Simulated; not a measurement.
**The substitutional impurity Mg_Si in Si3N4 (P6_3/m) at charge −2**

How does the lattice of Si3N4 (P6_3/m) respond to Mg_Si at charge −2, and which states lie at the filling edge? The model is a cell of 126 host atoms with 1 Si taken out and 1 Mg put in.

Main program and level: unnamed code; plane-wave PAW DFT, PBEsol; relaxation and single points of a defect supercell at fixed charge in a uniform background.

## (1) Starting point

The cell holds 126 atoms: 53 Si, 72 N and 1 Mg. Cell: a = 13.206 Å, b = 13.206 Å, c = 8.731 Å, α = 90.0°, β = 90.0°, γ = 120.0°. It derives from Si3N4 (space group P6_3/m). Nearest the centre at fractional (0.353, 0.473, 0.583): Mg44 at 0.00 Å, N62 at 1.73 Å, N113 at 1.74 Å, N71 at 1.74 Å, N67 at 1.74 Å, Si86 at 2.91 Å, Si2 at 2.91 Å, Si56 at 3.00 Å. The cell carries charge −2.

Known beforehand: the electronic dielectric constant, (4.29, 4.29, 4.37), and the static one, (8.29, 8.29, 8.25), from a response run on this crystal (DFPT, PBEsol) at that run's own cell.

The cell's shortest repeat is 8.7 Å.

## (2) Geometry, PBEsol

Each atom starts 0.05 Å or so off its site in a random direction: a symmetric start keeps its symmetry, and would miss off-centre moves and Jahn–Teller distortions. Forces are taken at one point at (¼, ¼, ¼). The cell holds 2 electrons more than the neutral one, with a uniform background that keeps it neutral on the whole.

The input, qm2.relax/input.yaml:

```yaml
crystal:
  lattice:
    - [11.43668588, 6.60297367, 0.0]
    - [-11.43668588, 6.60297367, 0.0]
    - [0.0, 0.0, 8.73076733]
  atoms:
    - { symbol: Si, position: [0.01950046, 0.80655545, 0.25] }
    - { symbol: Si, position: [0.3528338, 0.47322211, 0.25] }
    - { symbol: Si, position: [0.68616713, 0.13988878, 0.25] }
    - { symbol: Si, position: [0.21294502, 0.01950046, 0.08333333] }
    - { symbol: Si, position: [0.54627835, 0.68616713, 0.08333333] }
    - { symbol: Si, position: [0.87961168, 0.3528338, 0.08333333] }
    - { symbol: Si, position: [0.13988878, 0.45372165, 0.08333333] }
    - { symbol: Si, position: [0.47322211, 0.12038832, 0.08333333] }
    - { symbol: Si, position: [0.80655545, 0.78705498, 0.08333333] }
    - { symbol: Si, position: [0.19344455, 0.21294502, 0.25] }
    - { symbol: Si, position: [0.52677789, 0.87961168, 0.25] }
    - { symbol: Si, position: [0.86011122, 0.54627835, 0.25] }
    - { symbol: Si, position: [0.12038832, 0.6471662, 0.25] }
    - { symbol: Si, position: [0.45372165, 0.31383287, 0.25] }
    - { symbol: Si, position: [0.78705498, 0.98049954, 0.25] }
    - { symbol: Si, position: [0.31383287, 0.86011122, 0.08333333] }
    - { symbol: Si, position: [0.6471662, 0.52677789, 0.08333333] }
    - { symbol: Si, position: [0.98049954, 0.19344455, 0.08333333] }
    - { symbol: "N", position: [0.0, 0.66666667, 0.25] }
    - { symbol: "N", position: [0.33333333, 0.33333333, 0.25] }
    - { symbol: "N", position: [0.66666667, 0.0, 0.25] }
    - { symbol: "N", position: [0.0, 0.33333333, 0.08333333] }
    - { symbol: "N", position: [0.33333333, 0.0, 0.08333333] }
    - { symbol: "N", position: [0.66666667, 0.66666667, 0.08333333] }
    - { symbol: "N", position: [0.21345843, 0.45653274, 0.25] }
    - { symbol: "N", position: [0.54679176, 0.12319941, 0.25] }
    - { symbol: "N", position: [0.8801251, 0.78986608, 0.25] }
    - { symbol: "N", position: [0.09025902, 0.8801251, 0.08333333] }
    - { symbol: "N", position: [0.42359235, 0.54679176, 0.08333333] }
    - { symbol: "N", position: [0.75692569, 0.21345843, 0.08333333] }
    - { symbol: "N", position: [0.12319941, 0.57640765, 0.08333333] }
    - { symbol: "N", position: [0.45653274, 0.24307431, 0.08333333] }
    - { symbol: "N", position: [0.78986608, 0.90974098, 0.08333333] }
    - { symbol: "N", position: [0.21013392, 0.09025902, 0.25] }
    - { symbol: "N", position: [0.54346726, 0.75692569, 0.25] }
    - { symbol: "N", position: [0.87680059, 0.42359235, 0.25] }
    - { symbol: "N", position: [0.1198749, 0.21013392, 0.08333333] }
    - { symbol: "N", position: [0.45320824, 0.87680059, 0.08333333] }
    - { symbol: "N", position: [0.78654157, 0.54346726, 0.08333333] }
    - { symbol: "N", position: [0.24307431, 0.78654157, 0.25] }
    - { symbol: "N", position: [0.57640765, 0.45320824, 0.25] }
    - { symbol: "N", position: [0.90974098, 0.1198749, 0.25] }
    - { symbol: Si, position: [0.01950046, 0.80655545, 0.58333333] }
    - { symbol: Mg, position: [0.3528338, 0.47322211, 0.58333333] }
    - { symbol: Si, position: [0.68616713, 0.13988878, 0.58333333] }
    - { symbol: Si, position: [0.21294502, 0.01950046, 0.41666667] }
    - { symbol: Si, position: [0.54627835, 0.68616713, 0.41666667] }
    - { symbol: Si, position: [0.87961168, 0.3528338, 0.41666667] }
    - { symbol: Si, position: [0.13988878, 0.45372165, 0.41666667] }
    - { symbol: Si, position: [0.47322211, 0.12038832, 0.41666667] }
    - { symbol: Si, position: [0.80655545, 0.78705498, 0.41666667] }
    - { symbol: Si, position: [0.19344455, 0.21294502, 0.58333333] }
    - { symbol: Si, position: [0.52677789, 0.87961168, 0.58333333] }
    - { symbol: Si, position: [0.86011122, 0.54627835, 0.58333333] }
    - { symbol: Si, position: [0.12038832, 0.6471662, 0.58333333] }
    - { symbol: Si, position: [0.45372165, 0.31383287, 0.58333333] }
    - { symbol: Si, position: [0.78705498, 0.98049954, 0.58333333] }
    - { symbol: Si, position: [0.31383287, 0.86011122, 0.41666667] }
    - { symbol: Si, position: [0.6471662, 0.52677789, 0.41666667] }
    - { symbol: Si, position: [0.98049954, 0.19344455, 0.41666667] }
    - { symbol: "N", position: [0.0, 0.66666667, 0.58333333] }
    - { symbol: "N", position: [0.33333333, 0.33333333, 0.58333333] }
    - { symbol: "N", position: [0.66666667, 0.0, 0.58333333] }
    - { symbol: "N", position: [0.0, 0.33333333, 0.41666667] }
    - { symbol: "N", position: [0.33333333, 0.0, 0.41666667] }
    - { symbol: "N", position: [0.66666667, 0.66666667, 0.41666667] }
    - { symbol: "N", position: [0.21345843, 0.45653274, 0.58333333] }
    - { symbol: "N", position: [0.54679176, 0.12319941, 0.58333333] }
    - { symbol: "N", position: [0.8801251, 0.78986608, 0.58333333] }
    - { symbol: "N", position: [0.09025902, 0.8801251, 0.41666667] }
    - { symbol: "N", position: [0.42359235, 0.54679176, 0.41666667] }
    - { symbol: "N", position: [0.75692569, 0.21345843, 0.41666667] }
    - { symbol: "N", position: [0.12319941, 0.57640765, 0.41666667] }
    - { symbol: "N", position: [0.45653274, 0.24307431, 0.41666667] }
    - { symbol: "N", position: [0.78986608, 0.90974098, 0.41666667] }
    - { symbol: "N", position: [0.21013392, 0.09025902, 0.58333333] }
    - { symbol: "N", position: [0.54346726, 0.75692569, 0.58333333] }
    - { symbol: "N", position: [0.87680059, 0.42359235, 0.58333333] }
    - { symbol: "N", position: [0.1198749, 0.21013392, 0.41666667] }
    - { symbol: "N", position: [0.45320824, 0.87680059, 0.41666667] }
    - { symbol: "N", position: [0.78654157, 0.54346726, 0.41666667] }
    - { symbol: "N", position: [0.24307431, 0.78654157, 0.58333333] }
    - { symbol: "N", position: [0.57640765, 0.45320824, 0.58333333] }
    - { symbol: "N", position: [0.90974098, 0.1198749, 0.58333333] }
    - { symbol: Si, position: [0.01950046, 0.80655545, 0.91666667] }
    - { symbol: Si, position: [0.3528338, 0.47322211, 0.91666667] }
    - { symbol: Si, position: [0.68616713, 0.13988878, 0.91666667] }
    - { symbol: Si, position: [0.21294502, 0.01950046, 0.75] }
    - { symbol: Si, position: [0.54627835, 0.68616713, 0.75] }
    - { symbol: Si, position: [0.87961168, 0.3528338, 0.75] }
    - { symbol: Si, position: [0.13988878, 0.45372165, 0.75] }
    - { symbol: Si, position: [0.47322211, 0.12038832, 0.75] }
    - { symbol: Si, position: [0.80655545, 0.78705498, 0.75] }
    - { symbol: Si, position: [0.19344455, 0.21294502, 0.91666667] }
    - { symbol: Si, position: [0.52677789, 0.87961168, 0.91666667] }
    - { symbol: Si, position: [0.86011122, 0.54627835, 0.91666667] }
    - { symbol: Si, position: [0.12038832, 0.6471662, 0.91666667] }
    - { symbol: Si, position: [0.45372165, 0.31383287, 0.91666667] }
    - { symbol: Si, position: [0.78705498, 0.98049954, 0.91666667] }
    - { symbol: Si, position: [0.31383287, 0.86011122, 0.75] }
    - { symbol: Si, position: [0.6471662, 0.52677789, 0.75] }
    - { symbol: Si, position: [0.98049954, 0.19344455, 0.75] }
    - { symbol: "N", position: [0.0, 0.66666667, 0.91666667] }
    - { symbol: "N", position: [0.33333333, 0.33333333, 0.91666667] }
    - { symbol: "N", position: [0.66666667, 0.0, 0.91666667] }
    - { symbol: "N", position: [0.0, 0.33333333, 0.75] }
    - { symbol: "N", position: [0.33333333, 0.0, 0.75] }
    - { symbol: "N", position: [0.66666667, 0.66666667, 0.75] }
    - { symbol: "N", position: [0.21345843, 0.45653274, 0.91666667] }
    - { symbol: "N", position: [0.54679176, 0.12319941, 0.91666667] }
    - { symbol: "N", position: [0.8801251, 0.78986608, 0.91666667] }
    - { symbol: "N", position: [0.09025902, 0.8801251, 0.75] }
    - { symbol: "N", position: [0.42359235, 0.54679176, 0.75] }
    - { symbol: "N", position: [0.75692569, 0.21345843, 0.75] }
    - { symbol: "N", position: [0.12319941, 0.57640765, 0.75] }
    - { symbol: "N", position: [0.45653274, 0.24307431, 0.75] }
    - { symbol: "N", position: [0.78986608, 0.90974098, 0.75] }
    - { symbol: "N", position: [0.21013392, 0.09025902, 0.91666667] }
    - { symbol: "N", position: [0.54346726, 0.75692569, 0.91666667] }
    - { symbol: "N", position: [0.87680059, 0.42359235, 0.91666667] }
    - { symbol: "N", position: [0.1198749, 0.21013392, 0.75] }
    - { symbol: "N", position: [0.45320824, 0.87680059, 0.75] }
    - { symbol: "N", position: [0.78654157, 0.54346726, 0.75] }
    - { symbol: "N", position: [0.24307431, 0.78654157, 0.91666667] }
    - { symbol: "N", position: [0.57640765, 0.45320824, 0.91666667] }
    - { symbol: "N", position: [0.90974098, 0.1198749, 0.91666667] }
  host:
    repeats: [1, 1, 3]
    atoms:
      - { symbol: Si, position: [0.01950046, 0.80655545, 0.75] }
      - { symbol: Si, position: [0.3528338, 0.47322211, 0.75] }
      # ... 40 more atoms of the perfect host
total_charge: -2
basis:
  ecutwfc: 420
  xc_grid: 2
hamiltonian:
  xc: pbesol
  pseudopotentials: { kind: paw, paw: { folder: soft_1 }, xc_functional: pbe }
kpoints:
  mp_grid: { grid: [1, 1, 1], shift: [0.25, 0.25, 0.25] }
scf:
  occupations: { method: fixed }
  max_iter: 100
output:
  forces: true
  charged_corrections:
    epsilon: [4.29, 4.29, 4.37]
    static_epsilon: [8.29, 8.29, 8.25]
    defect_position: [0.352834, 0.473222, 0.583333]
relax:
  f_tol: 0.02
  max_steps: 80
  random_displacement: { amplitude: 0.05, seed: 2769 }
checkpoint:
  write: "../qm2.relax.run"
  compress: false
  write_wavefunctions: true
  write_every: 100000
```

Launch:

```bash
> dft run input.yaml --threads 4 --pin off --max-ram 15073MiB --backend cpu --events-out ev --progress --plain --runs-dir out
```

Numbers of over 12 decimals in the logs are rounded to 6 here.

Output:

```text
[... repeated set-up lines and file paths are left out, and long positions are rounded to six places ...]
Engine: dft, aarch64-unknown-linux-gnu
Pseudopotentials: kind: paw
Pseudopotential: Si, paw, valence charge 4, recommended cutoff 420 eV (normal), soft_1/Si.paw
Pseudopotential: N, paw, valence charge 5, recommended cutoff 420 eV (normal), soft_1/N.paw
Pseudopotential: Mg, paw, valence charge 10, recommended cutoff 420 eV (normal), soft_1/Mg.paw
Functional definition: PBEsol
  exchange = pbesol_x
  correlation = pbesol_c
Crystal: 126 atoms, lattice volume = 1318.628 Å³
Basis set: ecut = 420 eV, 25805 PW (Γ), exchange–correlation on 180×180×120 points (8 copies of the dense FFT grid, shifted against one another)
Bands: 418, of which v1, the nominal top of the filled ones, is band 292 counted from 1 (291 counted from 0)
Symmetry: 1 space group operations
k-points: 1
Non-local potential: Si, projectors of the file, l = 0: 2, l = 1: 2, l = 2: 1
Non-local potential: N, projectors of the file, l = 0: 2, l = 1: 2, l = 2: 1
Non-local potential: Mg, projectors of the file, l = 0: 3, l = 1: 2, l = 2: 1
PAW form: soft (Blöchl's): semilocal exchange-correlation on the pseudo side does not see the compensation charge
PAW frozen core: Si, regenerated for the run's functional, and the local potential with it (the file was generated under x = pbe(κ = 0.804, μ = 0.219515), c = pbe(β = 0.066725))
PAW frozen core: N, regenerated for the run's functional, and the local potential with it (the file was generated under x = pbe(κ = 0.804, μ = 0.219515), c = pbe(β = 0.066725))
PAW frozen core: Mg, regenerated for the run's functional, and the local potential with it (the file was generated under x = pbe(κ = 0.804, μ = 0.219515), c = pbe(β = 0.066725))
PAW one-centre angular grid: Si, 110 points (default); XC on 64 Gauss nodes
PAW one-centre angular grid: N, 110 points (default); XC on 64 Gauss nodes
PAW one-centre angular grid: Mg, 110 points (default); XC on 64 Gauss nodes
Initial density: superposition of atomic densities (chi_scale 0.1, normalization cell, long waves kept (reshape's long-wave potential 0.27 eV rms))
Initial wavefunctions: pseudopotential atomic-orbital guess
Functional: x = pbesol(κ = 0.804, μ = 0.123457), c = pbesol(β = 0.046)
SCF iter   1: F=—  HF=-62323.410760 eV  |F-HF|=—  |Δ(HF+E_count)|=         —  Δρ=1.46e-1  dr2=3.11e2  ethr=3.10e-3  ⟨swp⟩=6.0  Hψ=1650  notcnv=0  defer=124
preconditioner: auto → Resta (q_TF=auto, 2.382 Å⁻¹)  ε∞=3.6  [insulator: Δε(μ)=6.099 eV  Ē_g=15.348 eV  n_scr=282 (ndim 8)  ℏωp=24.5 eV  f_vac=0.009  ε∞_Penn≈3.6]
SCF iter   2: F=—  HF=-62230.039943 eV  |F-HF|=—  |Δ(HF+E_count)|=    9.34e1  Δρ=4.87e-2  dr2=2.03e1  ethr=3.10e-3  ⟨swp⟩=4.0  Hψ=949  notcnv=0  defer=121
SCF iter   3: F=—  HF=-62225.909662 eV  |F-HF|=—  |Δ(HF+E_count)|=    4.13e0  Δρ=2.34e-2  dr2=4.42e0  ethr=3.10e-3  ⟨swp⟩=2.0  Hψ=431  notcnv=0  defer=122
SCF iter   4: F=—  HF=-62225.137084 eV  |F-HF|=—  |Δ(HF+E_count)|=   7.73e-1  Δρ=2.94e-3  dr2=1.32e-1  ethr=7.57e-4  ⟨swp⟩=3.0  Hψ=364  notcnv=0  defer=124
SCF iter   5: F=—  HF=-62225.167311 eV  |F-HF|=—  |Δ(HF+E_count)|=   3.02e-2  Δρ=1.83e-3  dr2=4.71e-2  ethr=2.27e-5  ⟨swp⟩=3.0  Hψ=724  notcnv=0  defer=124
SCF iter   6: F=—  HF=-62225.170704 eV  |F-HF|=—  |Δ(HF+E_count)|=   3.39e-3  Δρ=4.39e-4  dr2=3.90e-3  ethr=8.07e-6  ⟨swp⟩=2.0  Hψ=519  notcnv=0  defer=124
SCF iter   7: F=—  HF=-62225.174332 eV  |F-HF|=—  |Δ(HF+E_count)|=   3.63e-3  Δρ=2.24e-4  dr2=8.85e-4  ethr=6.68e-7  ⟨swp⟩=2.0  Hψ=712  notcnv=0  defer=124
SCF iter   8: F=—  HF=-62225.174799 eV  |F-HF|=—  |Δ(HF+E_count)|=   4.67e-4  Δρ=8.94e-5  dr2=1.26e-4  ethr=1.52e-7  ⟨swp⟩=2.0  Hψ=576  notcnv=0  defer=124
SCF iter   9: F=—  HF=-62225.174917 eV  |F-HF|=—  |Δ(HF+E_count)|=   1.18e-4  Δρ=2.23e-5  dr2=8.72e-6  ethr=2.16e-8  ⟨swp⟩=2.0  Hψ=589  notcnv=0  defer=124
SCF iter  10: F=-62225.174933 eV  HF=-62225.174933 eV  |F-HF|=2.49e-8  |Δ(HF+E_count)|=   1.53e-5  Δρ=1.09e-5  dr2=1.60e-6  ethr=1.49e-9  ⟨swp⟩=4.0  Hψ=1223  notcnv=0
SCF 1 converged in 10 iterations: F = -62225.174933 eV  dr2 = 1.60e-6
  greatest PAW one-centre occupation: 1.002 electrons in one spin orbital (limit 2), on the Mg atom at site 43 (counted from 0), in its partial waves of l = 1
relax step   1: F+E_penalty+E_count = -62225.17493261 eV  Δ(F+E_penalty+E_count) = +0.000e0 eV  max|allowed force component| = 7.498e0 eV/Å  Δτ_max = 0.0000 Å  (10 SCF iters, dr2 threshold 1.00e-5 eV, accepted)
[... the SCF cycles and remarks between the steps are left out from here to the last step ...]
relax step   2: F+E_penalty+E_count = -62230.62671693 eV  Δ(F+E_penalty+E_count) = -5.452e0 eV  max|allowed force component| = 4.054e0 eV/Å  Δτ_max = 0.0961 Å  (6 SCF iters, dr2 threshold 1.00e-4 eV, accepted)
relax step   3: F+E_penalty+E_count = -62233.59941575 eV  Δ(F+E_penalty+E_count) = -2.973e0 eV  max|allowed force component| = 5.100e-1 eV/Å  Δτ_max = 0.1517 Å  (6 SCF iters, dr2 threshold 1.00e-4 eV, accepted)
relax step   4: F+E_penalty+E_count = -62233.64139691 eV  Δ(F+E_penalty+E_count) = -4.198e-2 eV  max|allowed force component| = 1.124e-1 eV/Å  Δτ_max = 0.0327 Å  (5 SCF iters, dr2 threshold 1.63e-5 eV, accepted)
relax step   5: F+E_penalty+E_count = -62233.64479596 eV  Δ(F+E_penalty+E_count) = -3.399e-3 eV  max|allowed force component| = 2.741e-2 eV/Å  Δτ_max = 0.0142 Å  (5 SCF iters, dr2 threshold 7.90e-7 eV, accepted)
SCF iter   1: F=—  HF=-62233.646548 eV  |F-HF|=—  |Δ(HF+E_count)|=         —  Δρ=3.70e-4  dr2=1.53e-3  ethr=3.05e-6  ⟨swp⟩=5.0  Hψ=795  notcnv=0  defer=124
SCF iter   2: F=—  HF=-62233.646131 eV  |F-HF|=—  |Δ(HF+E_count)|=   4.17e-4  Δρ=1.97e-4  dr2=4.27e-4  ethr=2.62e-7  ⟨swp⟩=2.0  Hψ=645  notcnv=0  defer=124
SCF iter   3: F=—  HF=-62233.645970 eV  |F-HF|=—  |Δ(HF+E_count)|=   1.62e-4  Δρ=4.70e-5  dr2=2.44e-5  ethr=7.32e-8  ⟨swp⟩=2.0  Hψ=588  notcnv=0  defer=122
SCF iter   4: F=—  HF=-62233.645275 eV  |F-HF|=—  |Δ(HF+E_count)|=   6.95e-4  Δρ=1.36e-5  dr2=1.85e-6  ethr=4.17e-9  ⟨swp⟩=2.0  Hψ=555  notcnv=0  defer=122
SCF iter   5: F=—  HF=-62233.645276 eV  |F-HF|=—  |Δ(HF+E_count)|=   2.71e-7  Δρ=3.17e-6  dr2=1.66e-7  ethr=3.16e-10  ⟨swp⟩=2.0  Hψ=516  notcnv=0  defer=122
SCF iter   6: F=-62233.645276 eV  HF=-62233.645276 eV  |F-HF|=6.26e-9  |Δ(HF+E_count)|=   3.29e-8  Δρ=1.60e-6  dr2=3.64e-8  ethr=1.71e-11  ⟨swp⟩=4.0  Hψ=1226  notcnv=0
SCF 6 converged in 6 iterations: F = -62233.645276 eV  dr2 = 3.64e-8
relax step   6: F+E_penalty+E_count = -62233.64527560 eV  Δ(F+E_penalty+E_count) = -4.796e-4 eV  max|allowed force component| = 1.889e-2 eV/Å  Δτ_max = 0.0092 Å  (6 SCF iters, accepted)
NSCF: frozen V_eff on 1 k-points
the band table was solved once a step of the walk had ended and its energy, with any forces and stress, was formed, with the checks that follow a solve (2173 applications of the Hamiltonian). They found nothing against the state; [...]
SCF converged after 6 iterations
Free energy (F): -62233.645276 eV
Harris-Foulkes:  -62233.645276 eV  (|F-HF|=6.26e-9)
Internal energy: -62233.645276 eV  (E = F + TS)
E sigma→0 (E₀):  -62233.645276 eV
Fermi energy:    8.299462 eV
--- Per-component energies (eV) ---
  E_band       = 185.561674
  E_kinetic    = 12025.175077
  E_local      = -20135.963535  (includes V_loc(G=0)·N_el)
  E_nonlocal   = 3855.809161
  E_hartree    = 7114.693066
  E_xc         = -7369.833815
  E_vxc        = -8150.726668  (∫ρ·V_xc dr)
  E_paw        = -35588.731698  (= ΣΔE_a)
  E_vpaw       = -1638.187146  (= ΣTr[D̂ρ^β])
  E_aug_tail   = 0.064555  (compensation charges beyond the density's cutoff)
  E_ewald      = -22138.612781
  E_core_change = 3.754694  (= ΣΔE_core)
  E_smearing   = -0.000000  (= −TS)
  E_closure    = -0.000000  (closes the sum)
  E_deformation_potential = -32.543119  (in the stress; not in F)
  Σ components = -62233.645276   (vs F -62233.645276, Δ=0.00e0)
--- Forces (eV/Å), atoms counted from 1 ---
  atom   1  Si     0.00171699     0.00180798     0.00130469
  atom   2  Si     0.00217796    -0.01062668    -0.00558768
  [... 41 atoms left out ...]
  atom  44  Mg     0.01630455    -0.01888660     0.00230794
  [... 2 atoms left out ...]
  atom  47  Si    -0.00311421     0.01389470     0.00236411
  [... 4 atoms left out ...]
  atom  52  Si     0.00501897     0.00612563    -0.00022190
  [... 3 atoms left out ...]
  atom  56  Si    -0.00201868     0.00397303    -0.00024991
  [... 5 atoms left out ...]
  atom  62  N      0.00102977    -0.01003844    -0.00097245
  [... 4 atoms left out ...]
  atom  67  N     -0.00889265    -0.00138563    -0.00047454
  [... 3 atoms left out ...]
  atom  71  N     -0.00299786     0.00463368     0.00643642
  [... 14 atoms left out ...]
  atom  86  Si     0.00181341    -0.00779445     0.00394278
  [... 26 atoms left out ...]
  atom 113  N     -0.00133324     0.00517366    -0.00610745
  [... 13 atoms left out ...]
  max |Σ_I F_I| component: 1.52e-4 eV/Å
--- Charged-cell corrections in eV (Makov–Payne, q = -2.000 e, ε = [8.290, 8.290, 8.250]) ---
  F (periodic)     = -62233.645276  (uncorrected; the corrections below are reported, never added to it)
  E_corr1          = +0.873158  (monopole, q²α_M/2ε̄L, of the cell on which ε is isotropic)
  F Makov-Payne    = -62232.772118  (F + E_corr1; no measured alignment; for a localised charge, not one spread in a band: unchecked)
  no potential alignment in this run, which stands beside a crystal: run the host's input off dft write-host-input, and read the two finished runs by dft place-levels (neither reads a slab, a wire or a sheet, whose cell leaves a vacuum)
--- Band table (eV) ---
  k-point 0: bands = ["-63.3302", "-30.3047", "-30.3015", "-30.2805", [... 410 left out ...] "17.1448", "17.1822", "17.2007", "17.2240"]
--- Relaxed structure (6 steps of the walk, 6 accepted, 0 SCFs on fresh bases) ---
  F+E_penalty+E_count = -62233.64527560 eV   max|allowed force component| = 1.889e-2 eV/Å
  atoms:
    - { symbol: Si, position: [0.019417, 0.805911, 0.249071] }
    - { symbol: Si, position: [0.354313, 0.476518, 0.250483] }
    [... 41 atoms left out ...]
    - { symbol: Mg, position: [0.357927, 0.474779, 0.583444] }
    [... 2 atoms left out ...]
    - { symbol: Si, position: [0.548598, 0.687557, 0.413160] }
    [... 4 atoms left out ...]
    - { symbol: Si, position: [0.192998, 0.209128, 0.583495] }
    [... 3 atoms left out ...]
    - { symbol: Si, position: [0.452514, 0.310839, 0.583486] }
    [... 5 atoms left out ...]
    - { symbol: N, position: [0.330201, 0.315796, 0.583530] }
    [... 4 atoms left out ...]
    - { symbol: N, position: [0.201115, 0.454094, 0.583478] }
    [... 3 atoms left out ...]
    - { symbol: N, position: [0.435426, 0.553885, 0.396851] }
    [... 14 atoms left out ...]
    - { symbol: Si, position: [0.354292, 0.476499, 0.916458] }
    [... 26 atoms left out ...]
    - { symbol: N, position: [0.435371, 0.553892, 0.770077] }
    [... 13 atoms left out ...]
```

Run time: 3.4 min. Hardware: 4 threads of Arm Neoverse V1, shared host; peak memory 3.1 GiB.

(Part 1 of 2 ends here.)

[Logs are printed without paths, hosts, clocks, repeated set-up lines and the standing remarks that a program may print on its own settings, such as how far it seeks lower states.]

[Hosts, paths, dates, database ids (printed as entryN), source tags and the programs' standing remarks are cut or masked in the printed files.]

[A defect's name tells the site on which it was built; relaxed atoms can leave that site.]

[For some hosts the program warned that the k-mesh of the response run may be too coarse for force constants and the static dielectric constant; such warnings are not shown here.]
